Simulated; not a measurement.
## MgF2 (P4_2/mnm): V_Mg, q = −1

One charge state (−1) of a vacancy in MgF2 (P4_2/mnm), run in a cell of 72 host atoms with 1 Mg taken out.

Main program and level: unnamed code; plane-wave PAW DFT, PBEsol; relaxation and single points of a defect supercell at fixed charge in a uniform background.

## 1. The structure

The cell holds 71 atoms: 23 Mg and 48 F. Its edges and angles: a = 9.418 Å, b = 9.418 Å, c = 9.329 Å, α = 90.0°, β = 90.0°, γ = 90.0°. It derives from MgF2 (space group P4_2/mnm). Nearest the centre at fractional (0.500, 0.500, 0.667): F15 at 2.02 Å, F70 at 2.02 Å, F48 at 2.03 Å, F28 at 2.03 Å, F54 at 2.03 Å, F34 at 2.03 Å, Mg62 at 3.11 Å, Mg56 at 3.11 Å. The cell carries charge −1.

The host's dielectric constants go in as inputs: (2.03, 2.03, 2.06) for the electrons alone, (5.73, 5.73, 4.84) with the ions, from a response run on this crystal (DFPT, PBEsol) at that run's own cell.

The relaxed host is scaled by +1.5 % along all axes; the dielectric constants are those of the unstrained host.

The cell's shortest repeat is 9.3 Å.

The total moment is held at 1 μB.

## 2. Relaxing the atoms, PBEsol

Each atom starts 0.05 Å or so off its site in a random direction: a symmetric start keeps its symmetry, and would miss off-centre moves and Jahn–Teller distortions. Forces are taken at one point at (¼, ¼, ¼). The cell holds 1 electron more than the neutral one, with a uniform background that keeps it neutral on the whole. The electron count is odd, so at least one spin is unpaired; this run locks the moment at 1 μB.

qm1_M1.relax/input.yaml reads:

```yaml
crystal:
  lattice:
    - [9.41791829, 0.0, 0.0]
    - [0.0, 9.41791829, 0.0]
    - [0.0, 0.0, 9.3287874]
  atoms:
    - { symbol: Mg, position: [0.25, 0.25, 0.16666667] }
    - { symbol: Mg, position: [0.0, 0.0, 0.0] }
    - { symbol: F, position: [0.34826869, 0.34826869, 0.0] }
    - { symbol: F, position: [0.40173131, 0.09826869, 0.16666667] }
    - { symbol: F, position: [0.15173131, 0.15173131, 0.0] }
    - { symbol: F, position: [0.09826869, 0.40173131, 0.16666667] }
    - { symbol: Mg, position: [0.25, 0.25, 0.5] }
    - { symbol: Mg, position: [0.0, 0.0, 0.33333333] }
    - { symbol: F, position: [0.34826869, 0.34826869, 0.33333333] }
    - { symbol: F, position: [0.40173131, 0.09826869, 0.5] }
    - { symbol: F, position: [0.15173131, 0.15173131, 0.33333333] }
    - { symbol: F, position: [0.09826869, 0.40173131, 0.5] }
    - { symbol: Mg, position: [0.25, 0.25, 0.83333333] }
    - { symbol: Mg, position: [0.0, 0.0, 0.66666667] }
    - { symbol: F, position: [0.34826869, 0.34826869, 0.66666667] }
    - { symbol: F, position: [0.40173131, 0.09826869, 0.83333333] }
    - { symbol: F, position: [0.15173131, 0.15173131, 0.66666667] }
    - { symbol: F, position: [0.09826869, 0.40173131, 0.83333333] }
    - { symbol: Mg, position: [0.25, 0.75, 0.16666667] }
    - { symbol: Mg, position: [0.0, 0.5, 0.0] }
    - { symbol: F, position: [0.34826869, 0.84826869, 0.0] }
    - { symbol: F, position: [0.40173131, 0.59826869, 0.16666667] }
    - { symbol: F, position: [0.15173131, 0.65173131, 0.0] }
    - { symbol: F, position: [0.09826869, 0.90173131, 0.16666667] }
    - { symbol: Mg, position: [0.25, 0.75, 0.5] }
    - { symbol: Mg, position: [0.0, 0.5, 0.33333333] }
    - { symbol: F, position: [0.34826869, 0.84826869, 0.33333333] }
    - { symbol: F, position: [0.40173131, 0.59826869, 0.5] }
    - { symbol: F, position: [0.15173131, 0.65173131, 0.33333333] }
    - { symbol: F, position: [0.09826869, 0.90173131, 0.5] }
    - { symbol: Mg, position: [0.25, 0.75, 0.83333333] }
    - { symbol: Mg, position: [0.0, 0.5, 0.66666667] }
    - { symbol: F, position: [0.34826869, 0.84826869, 0.66666667] }
    - { symbol: F, position: [0.40173131, 0.59826869, 0.83333333] }
    - { symbol: F, position: [0.15173131, 0.65173131, 0.66666667] }
    - { symbol: F, position: [0.09826869, 0.90173131, 0.83333333] }
    - { symbol: Mg, position: [0.75, 0.25, 0.16666667] }
    - { symbol: Mg, position: [0.5, 0.0, 0.0] }
    - { symbol: F, position: [0.84826869, 0.34826869, 0.0] }
    - { symbol: F, position: [0.90173131, 0.09826869, 0.16666667] }
    - { symbol: F, position: [0.65173131, 0.15173131, 0.0] }
    - { symbol: F, position: [0.59826869, 0.40173131, 0.16666667] }
    - { symbol: Mg, position: [0.75, 0.25, 0.5] }
    - { symbol: Mg, position: [0.5, 0.0, 0.33333333] }
    - { symbol: F, position: [0.84826869, 0.34826869, 0.33333333] }
    - { symbol: F, position: [0.90173131, 0.09826869, 0.5] }
    - { symbol: F, position: [0.65173131, 0.15173131, 0.33333333] }
    - { symbol: F, position: [0.59826869, 0.40173131, 0.5] }
    - { symbol: Mg, position: [0.75, 0.25, 0.83333333] }
    - { symbol: Mg, position: [0.5, 0.0, 0.66666667] }
    - { symbol: F, position: [0.84826869, 0.34826869, 0.66666667] }
    - { symbol: F, position: [0.90173131, 0.09826869, 0.83333333] }
    - { symbol: F, position: [0.65173131, 0.15173131, 0.66666667] }
    - { symbol: F, position: [0.59826869, 0.40173131, 0.83333333] }
    - { symbol: Mg, position: [0.75, 0.75, 0.16666667] }
    - { symbol: Mg, position: [0.5, 0.5, 0.0] }
    - { symbol: F, position: [0.84826869, 0.84826869, 0.0] }
    - { symbol: F, position: [0.90173131, 0.59826869, 0.16666667] }
    - { symbol: F, position: [0.65173131, 0.65173131, 0.0] }
    - { symbol: F, position: [0.59826869, 0.90173131, 0.16666667] }
    - { symbol: Mg, position: [0.75, 0.75, 0.5] }
    - { symbol: Mg, position: [0.5, 0.5, 0.33333333] }
    - { symbol: F, position: [0.84826869, 0.84826869, 0.33333333] }
    - { symbol: F, position: [0.90173131, 0.59826869, 0.5] }
    - { symbol: F, position: [0.65173131, 0.65173131, 0.33333333] }
    - { symbol: F, position: [0.59826869, 0.90173131, 0.5] }
    - { symbol: Mg, position: [0.75, 0.75, 0.83333333] }
    - { symbol: F, position: [0.84826869, 0.84826869, 0.66666667] }
    - { symbol: F, position: [0.90173131, 0.59826869, 0.83333333] }
    - { symbol: F, position: [0.65173131, 0.65173131, 0.66666667] }
    - { symbol: F, position: [0.59826869, 0.90173131, 0.83333333] }
  host:
    repeats: [2, 2, 3]
    atoms:
      - { symbol: Mg, position: [0.5, 0.5, 0.5] }
      - { symbol: Mg, position: [0.0, 0.0, 0.0] }
      - { symbol: F, position: [0.69653738, 0.69653738, 0.0] }
      - { symbol: F, position: [0.80346262, 0.19653738, 0.5] }
      - { symbol: F, position: [0.30346262, 0.30346262, 0.0] }
      - { symbol: F, position: [0.19653738, 0.80346262, 0.5] }
total_charge: -1
basis:
  ecutwfc: 420
  xc_grid: 2
hamiltonian:
  xc: pbesol
  pseudopotentials: { kind: paw, paw: { folder: soft_1 }, xc_functional: pbe }
kpoints:
  mp_grid: { grid: [1, 1, 1], shift: [0.25, 0.25, 0.25] }
magnetization:
  spin_polarized: true
  initial_magnetization: 1
  spin_locking: { lock_magnetization: hard }
scf:
  occupations: { method: fixed }
  max_iter: 60
output:
  forces: true
  charged_corrections:
    epsilon: [2.03, 2.03, 2.06]
    static_epsilon: [5.73, 5.73, 4.84]
    defect_position: [0.5, 0.5, 0.666667]
relax:
  f_tol: 0.02
  max_steps: 80
  random_displacement: { amplitude: 0.05, seed: 2745 }
checkpoint:
  write: "../qm1_M1.relax.run"
  compress: false
  write_wavefunctions: true
  write_every: 100000
```

The run is started by

```sh
> dft run input.yaml --threads 8 --pin off --max-ram 15073MiB --backend cpu --events-out ev --progress --plain --runs-dir out
```

Numbers of over 12 decimals in the logs are rounded to 6 here.

The program printed:

```text
[... repeated set-up lines and file paths are left out, and long positions are rounded to six places ...]
Engine: dft, aarch64-unknown-linux-gnu
Pseudopotentials: kind: paw
Pseudopotential: Mg, paw, valence charge 10, recommended cutoff 420 eV (normal), soft_1/Mg.paw
Pseudopotential: F, paw, valence charge 7, recommended cutoff 420 eV (normal), soft_1/F.paw
Functional definition: PBEsol
  exchange = pbesol_x
  correlation = pbesol_c
Crystal: 71 atoms, lattice volume = 827.437 Å³
Basis set: ecut = 420 eV, 16167 PW (Γ), exchange–correlation on 128×128×128 points (8 copies of the dense FFT grid, shifted against one another)
Bands: 355, of which v1, the nominal top of the filled ones, is band 284 counted from 1 (283 counted from 0)
Symmetry: 1 space group operations
k-points: 1
Non-local potential: Mg, projectors of the file, l = 0: 3, l = 1: 2, l = 2: 1
Non-local potential: F, projectors of the file, l = 0: 2, l = 1: 2, l = 2: 1
PAW form: soft (Blöchl's): semilocal exchange-correlation on the pseudo side does not see the compensation charge
PAW frozen core: Mg, regenerated for the run's functional, and the local potential with it (the file was generated under x = pbe(κ = 0.804, μ = 0.219515), c = pbe(β = 0.066725))
PAW frozen core: F, regenerated for the run's functional, and the local potential with it (the file was generated under x = pbe(κ = 0.804, μ = 0.219515), c = pbe(β = 0.066725))
PAW one-centre angular grid: Mg, 110 points (default); XC on 64 Gauss nodes
PAW one-centre angular grid: F, 110 points (default); XC on 64 Gauss nodes
Initial density: superposition of atomic densities (chi_scale 0.1, normalization cell, long waves kept (reshape's long-wave potential 0.64 eV rms))
Starting moments: Σ|m| = 1 μB on 71 of 71 sites
Initial wavefunctions: pseudopotential atomic-orbital guess
Functional: x = pbesol(κ = 0.804, μ = 0.123457), c = pbesol(β = 0.046)
SCF iter   1: F=—  HF=-82527.918002 eV  |F-HF|=—  |Δ(HF+E_count)|=         —  Δρ=6.13e-2 (↑5.65e-2 ↓6.13e-2)  dr2=7.73e1  dr2_m=5.46e-1  M=1.000 μB ∫|m|=1.081 μB  β_m=0.30  ethr=3.10e-3  ⟨swp⟩=5.0  Hψ=2106  notcnv=0  defer=136
preconditioner: auto → Resta (q_TF=auto, 2.562 Å⁻¹)  ε∞=3.1  [insulator: Δε(μ)=0.183 eV  Ē_g=17.632 eV  n_scr=250 (ndim 8)  ℏωp=25.3 eV  f_vac=0.020  ε∞_Penn≈3.1]
spin=Collinear: Resta preconditioning applied to the charge; magnetization (m = ρ↑ − ρ↓) channel mixes plain (no charge-response kernel on spin).
SCF iter   2: F=—  HF=-82510.523629 eV  |F-HF|=—  |Δ(HF+E_count)|=    1.74e1  Δρ=3.80e-2 (↑3.17e-2 ↓3.80e-2)  dr2=3.02e1  dr2_m=6.58e-1  M=1.000 μB ∫|m|=1.088 μB  β_m=0.45  ethr=3.10e-3  ⟨swp⟩=2.0  Hψ=1288  notcnv=0  defer=134
[...]
Per-site moments (μB) at R_I (Å): [(-2.792204051228411e-5, 0.810595), (-2.7951950755248025e-6, 0.810181), (0.00536316, 0.818790), [... 68 left out ...]
Free energy (F): -82503.070625 eV
Harris-Foulkes:  -82503.070628 eV  (|F-HF|=2.19e-6)
Internal energy: -82503.070625 eV  (E = F + TS)
E sigma→0 (E₀):  -82503.070625 eV
Fermi energy:    2.087012 (↑ 1.948480, ↓ 2.087012) eV
--- Per-component energies (eV) ---
  E_band       = -9944.157479
  E_kinetic    = 11151.401415
  E_local      = -66850.520253  (includes V_loc(G=0)·N_el)
  E_nonlocal   = 8691.592028
  E_hartree    = 23528.353998
  E_xc         = -4276.149909
  E_vxc        = -5522.302094  (∫ρ·V_xc dr)
  E_paw        = -16183.182285  (= ΣΔE_a)
  E_vpaw       = -4471.073253  (= ΣTr[D̂ρ^β])
  E_aug_tail   = 0.033888  (compensation charges beyond the density's cutoff)
  E_ewald      = -38567.990588
  E_core_change = 3.391081  (= ΣΔE_core)
  E_smearing   = -0.000000  (= −TS)
  E_closure    = 0.000000  (closes the sum)
  E_deformation_potential = -11.978272  (in the stress; not in F)
  Σ components = -82503.070625   (vs F -82503.070625, Δ=0.00e0)
--- Forces (eV/Å), atoms counted from 1 ---
  atom   1  Mg    -0.18391714    -0.06977687    -0.10702499
  atom   2  Mg    -0.19735692     0.14262382    -0.61873542
  [... 12 atoms left out ...]
  atom  15  F     -0.45927263    -0.47442024    -0.03778866
  [... 12 atoms left out ...]
  atom  28  F     -0.04313340    -0.03925788    -0.56549854
  [... 4 atoms left out ...]
  atom  33  F     -0.12876882    -0.03004570    -0.01443034
  atom  34  F     -0.33129766     0.32171870     0.35795452
  atom  35  F     -0.12261733    -0.12533274     0.14700916
  [... 12 atoms left out ...]
  atom  48  F      0.18691107    -0.14016420    -0.47734849
  [... 5 atoms left out ...]
  atom  54  F      0.08353428    -0.13102135     0.58392542
  [... 1 atom left out ...]
  atom  56  Mg    -0.07177959    -0.40105906    -0.83513174
  [... 5 atoms left out ...]
  atom  62  Mg     0.18243871     0.18485930     1.02325209
  [... 7 atoms left out ...]
  atom  70  F      0.33902830     0.32993620     0.02976524
  [... 1 atom left out ...]
  max |Σ_I F_I| component: 5.13e-4 eV/Å
--- Charged-cell corrections in eV (Makov–Payne, q = -1.000 e, ε = [5.730, 5.730, 4.840]) ---
  F (periodic)     = -82503.070625  (uncorrected; the corrections below are reported, never added to it)
  E_corr1          = +0.400958  (monopole, q²α_M/2ε̄L, of the cell on which ε is isotropic)
  F Makov-Payne    = -82502.669667  (F + E_corr1; no measured alignment; for a localised charge, not one spread in a band: unchecked)
  no potential alignment in this run, which stands beside a crystal: run the host's input off dft write-host-input, and read the two finished runs by dft place-levels (neither reads a slab, a wire or a sheet, whose cell leaves a vacuum)
--- Band table (eV) ---
  k-point 0 ↑: bands = ["-69.4659", "-69.4501", "-69.4368", "-69.4093", [... 347 left out ...] "16.7695", "16.8414", "16.8828", "16.9554"]
  k-point 0 ↓: bands = ["-69.4659", "-69.4501", "-69.4368", "-69.4093", [... 347 left out ...] "16.7945", "16.8448", "16.8921", "16.9594"]
End of that report.
Error: did not converge after 60 iterations: dr2 = 1.93e-2 (threshold 6.54e-5), under the density mixer `msr1`, which `scf.mixing.algorithm: auto` chose by the deck's other keys (type `scf.mixing.algorithm: msr1` to keep it); [...]
[key lines of the parts left out:]
Magnetization: 1.0000 μB (284.0000 up, 283.0000 down)
```

It took 96 s on 8 threads of Arm Neoverse V2, shared host; peak memory 2.7 GiB.

No converged result was reached; the numbers in the log don't describe the system.

The program's message: “Error: did not converge after 60 iterations: dr2 = 1.93e-2 (threshold 6.54e-5), under the density mixer `msr1`, which `scf.mixing.algorithm: auto` chose by the deck's other keys (type `scf.mixing.algo …”

## 3. Relaxing the atoms

Random displacements of about 0.05 Å break the site symmetry at the start, so that the relaxation can reach a distorted minimum if there is one. Forces are taken at one point at (¼, ¼, ¼). The cell holds 1 electron more than the neutral one, with a uniform background that keeps it neutral on the whole. The electron count is odd, so at least one spin is unpaired; this run locks the moment at 1 μB.

Run again with a Fermi–Dirac width of 0.01 eV in place of fixed occupations.

qm1_M1.relax_smeared/input.yaml, as its differences from qm1_M1.relax/input.yaml of step 2:

```diff
@@ -100,3 +100,3 @@
 scf:
-  occupations: { method: fixed }
+  occupations: { method: fermi_dirac, width: 0.01 }
   max_iter: 60
@@ -113,3 +113,3 @@
 checkpoint:
-  write: "../qm1_M1.relax.run"
+  write: "../qm1_M1.relax_smeared.run"
   compress: false
```

The program printed:

```text
[...]
Crystal: 71 atoms, lattice volume = 827.437 Å³
Basis set: ecut = 420 eV, 16167 PW (Γ), exchange–correlation on 128×128×128 points (8 copies of the dense FFT grid, shifted against one another)
Bands: 355, of which v1, the nominal top of the filled ones, is band 284 counted from 1 (283 counted from 0)
Symmetry: 1 space group operations
k-points: 1
[...]
Starting moments: Σ|m| = 1 μB on 71 of 71 sites
[...]
SCF iter   1: F=—  HF=-82527.916113 eV  |F-HF|=—  |Δ(HF+E_count)|=         —  Δρ=6.13e-2 (↑5.65e-2 ↓6.13e-2)  dr2=7.73e1  dr2_m=5.46e-1  M=1.000 μB ∫|m|=1.080 μB  β_m=0.30  ethr=3.10e-3  ⟨swp⟩=6.0  Hψ=3040  notcnv=0  defer=46
[...]
SCF iter  28: F=-82502.269536 eV  HF=-82502.269536 eV  |F-HF|=4.35e-8  |Δ(HF+E_count)|=   7.98e-8  Δρ=4.31e-6 (↑1.16e-6 ↓4.31e-6)  dr2=1.04e-7  dr2_m=4.65e-8  M=1.000 μB ∫|m|=1.075 μB  ethr=9.72e-11  ⟨swp⟩=2.0  Hψ=1017  notcnv=0
SCF 1 converged in 28 iterations: F = -82502.269536 eV  dr2 = 1.04e-7
[...]
relax step   1: F+E_penalty+E_count = -82502.26953639 eV  Δ(F+E_penalty+E_count) = +0.000e0 eV  max|allowed force component| = 1.603e0 eV/Å  Δτ_max = 0.0000 Å  (28 SCF iters, dr2 threshold 1.00e-5 eV, accepted)
[... the SCF cycles and remarks between the steps are left out from here to the last step ...]
relax step   2: F+E_penalty+E_count = -82503.07238129 eV  Δ(F+E_penalty+E_count) = -8.028e-1 eV  max|allowed force component| = 1.031e0 eV/Å  Δτ_max = 0.1195 Å  (18 SCF iters, dr2 threshold 1.00e-4 eV, accepted)
relax step   3: F+E_penalty+E_count = -82503.63433238 eV  Δ(F+E_penalty+E_count) = -5.620e-1 eV  max|allowed force component| = 1.056e-1 eV/Å  Δτ_max = 0.1647 Å  (24 SCF iters, dr2 threshold 6.64e-5 eV, accepted)
relax step   4: F+E_penalty+E_count = -82503.64102036 eV  Δ(F+E_penalty+E_count) = -6.688e-3 eV  max|allowed force component| = 1.708e-2 eV/Å  Δτ_max = 0.0398 Å  (30 SCF iters, dr2 threshold 6.97e-7 eV, accepted)
[...]
SCF iter   6: F=-82503.641020 eV  HF=-82503.641020 eV  |F-HF|=2.85e-9  |Δ(HF+E_count)|=  9.46e-10  Δρ=3.85e-7 (↑1.95e-7 ↓3.85e-7)  dr2=3.69e-9  dr2_m=2.63e-10  M=1.000 μB ∫|m|=1.060 μB  ethr=2.88e-12  ⟨swp⟩=1.0  Hψ=1294  notcnv=0
SCF 5 converged in 6 iterations: F = -82503.641020 eV  dr2 = 3.69e-9
relax step   5: F+E_penalty+E_count = -82503.64102038 eV  Δ(F+E_penalty+E_count) = -2.250e-8 eV  max|allowed force component| = 1.701e-2 eV/Å  Δτ_max = 0.0000 Å  (6 SCF iters, accepted)
NSCF: frozen V_eff on 1 k-points
the band table was solved once a step of the walk had ended and its energy, with any forces and stress, was formed, with the checks that follow a solve (2768 applications of the Hamiltonian). They found nothing against the state; [...]
SCF converged after 6 iterations
Stability checked in part: among states of this total moment the steps that led to this state did not find it unstable. No probe was made; neither looks for a lower state of another moment (fixed_total_moment; see scf.lower_state_search)
Magnetization: 1.0000 μB (284.0000 up, 283.0000 down)
Absolute magnetization: 1.0602 μB (∫|ρ↑−ρ↓|, with the PAW one-centre terms)
[...]
Per-site moments (μB) at R_I (Å): [(-3.203418102409675e-5, 0.824319), (-6.384076263633675e-7, 0.832635), (0.00606273, 0.824319), [... 68 left out ...]
Free energy (F): -82503.641020 eV
[...]
Internal energy: -82503.627803 eV  (E = F + TS)
E sigma→0 (E₀):  -82503.634412 eV
Entropy (-TS):   -0.013217 eV (-0.186 meV/atom)
Fermi energy:    1.702183 (↑ 5.133215, ↓ 1.702183) eV
[...]
--- Forces (eV/Å), atoms counted from 1 ---
  atom   1  Mg    -0.00178224     0.00440354    -0.00243521
  atom   2  Mg    -0.00278118    -0.00267179    -0.00215426
  [... 12 atoms left out ...]
  atom  15  F     -0.00647713    -0.00617064    -0.00351178
  [... 12 atoms left out ...]
  atom  28  F      0.00847499    -0.00834531    -0.00515456
  [... 4 atoms left out ...]
  atom  33  F     -0.00265891    -0.00203005    -0.00159239
  atom  34  F      0.00009736     0.00254054    -0.00235641
  atom  35  F     -0.00009697     0.00337904    -0.00278389
  [... 12 atoms left out ...]
  atom  48  F     -0.00202315     0.00567065    -0.00628404
  [... 5 atoms left out ...]
  atom  54  F     -0.00938692     0.01108433     0.00325993
  [... 1 atom left out ...]
  atom  56  Mg     0.00085394    -0.01431029     0.00834468
  [... 5 atoms left out ...]
  atom  62  Mg    -0.00150093    -0.00152200    -0.01461698
  [... 7 atoms left out ...]
  atom  70  F      0.00229254     0.00412998     0.00124809
  [... 1 atom left out ...]
  max |Σ_I F_I| component: 3.83e-6 eV/Å
[...]
--- Band table (eV) ---
[...]
--- Relaxed structure (5 steps of the walk, 5 accepted, 0 SCFs on fresh bases) ---
  F+E_penalty+E_count = -82503.64102038 eV   max|allowed force component| = 1.701e-2 eV/Å
  atoms:
    - { symbol: Mg, position: [0.250828, 0.250534, 0.165834] }
    - { symbol: Mg, position: [0.000696, 0.000685, -0.000463] }
    [... 12 atoms left out ...]
    - { symbol: F, position: [0.340073, 0.339896, 0.665388] }
    [... 12 atoms left out ...]
    - { symbol: F, position: [0.392655, 0.609802, 0.472445] }
    [... 4 atoms left out ...]
    - { symbol: F, position: [0.345043, 0.851864, 0.665951] }
    - { symbol: F, position: [0.390890, 0.608161, 0.859361] }
    - { symbol: F, position: [0.148833, 0.655649, 0.665770] }
    [... 12 atoms left out ...]
    - { symbol: F, position: [0.609732, 0.392391, 0.472570] }
    [... 5 atoms left out ...]
    - { symbol: F, position: [0.608346, 0.390839, 0.859380] }
    [... 1 atom left out ...]
    - { symbol: Mg, position: [0.500619, 0.500674, -0.004177] }
    [... 5 atoms left out ...]
    - { symbol: Mg, position: [0.500583, 0.500436, 0.335969] }
    [... 7 atoms left out ...]
    - { symbol: F, position: [0.661363, 0.661061, 0.666289] }
    [... 1 atom left out ...]
```

Wall time 2.2 min (8 threads); peak memory 3.2 GiB.

The steps of the relaxation:

```csv
step,energy less that of the first step (eV),largest force component (eV/Å)
1,0.0000,1.6031
2,-0.8028,1.0308
3,-1.3648,0.1056
4,-1.3715,0.0171
5,-1.3715,0.0170
```

The atoms that moved most (Å, from the sites as typed, ahead of the random displacement, the mean shift of all atoms taken out):

```csv
atom,dx,dy,dz,length
F34,-0.107,0.090,0.251,0.287
F54,0.090,-0.106,0.251,0.287
F28,-0.090,0.105,-0.249,0.285
F48,0.103,-0.091,-0.248,0.283
F70,0.086,0.084,0.005,0.121
F15,-0.082,-0.082,-0.004,0.116
F29,-0.061,0.049,-0.024,0.081
F21,-0.050,0.059,0.023,0.081
```

The largest force component ends at 0.0170 eV/Å, within the tolerance of 0.02 eV/Å. The energy fell by 1.37 eV, counted from the randomly displaced start.

The atoms nearest to the centre after the run:

```csv
atom,distance (Å)
F15,2.131
F70,2.147
F34,2.308
F54,2.309
F48,2.318
F28,2.318
Mg56,3.071
Mg62,3.085
```

(Part 1 of 2 ends here.)

[Logs are printed without paths, hosts, clocks, repeated set-up lines and the standing remarks that a program may print on its own settings, such as how far it seeks lower states.]

[Hosts, paths, dates, database ids (printed as entryN), source tags and the programs' standing remarks are cut or masked in the printed files.]

[A defect's name tells the site on which it was built; relaxed atoms can leave that site.]

[For some hosts the program warned that the k-mesh of the response run may be too coarse for force constants and the static dielectric constant; such warnings are not shown here.]
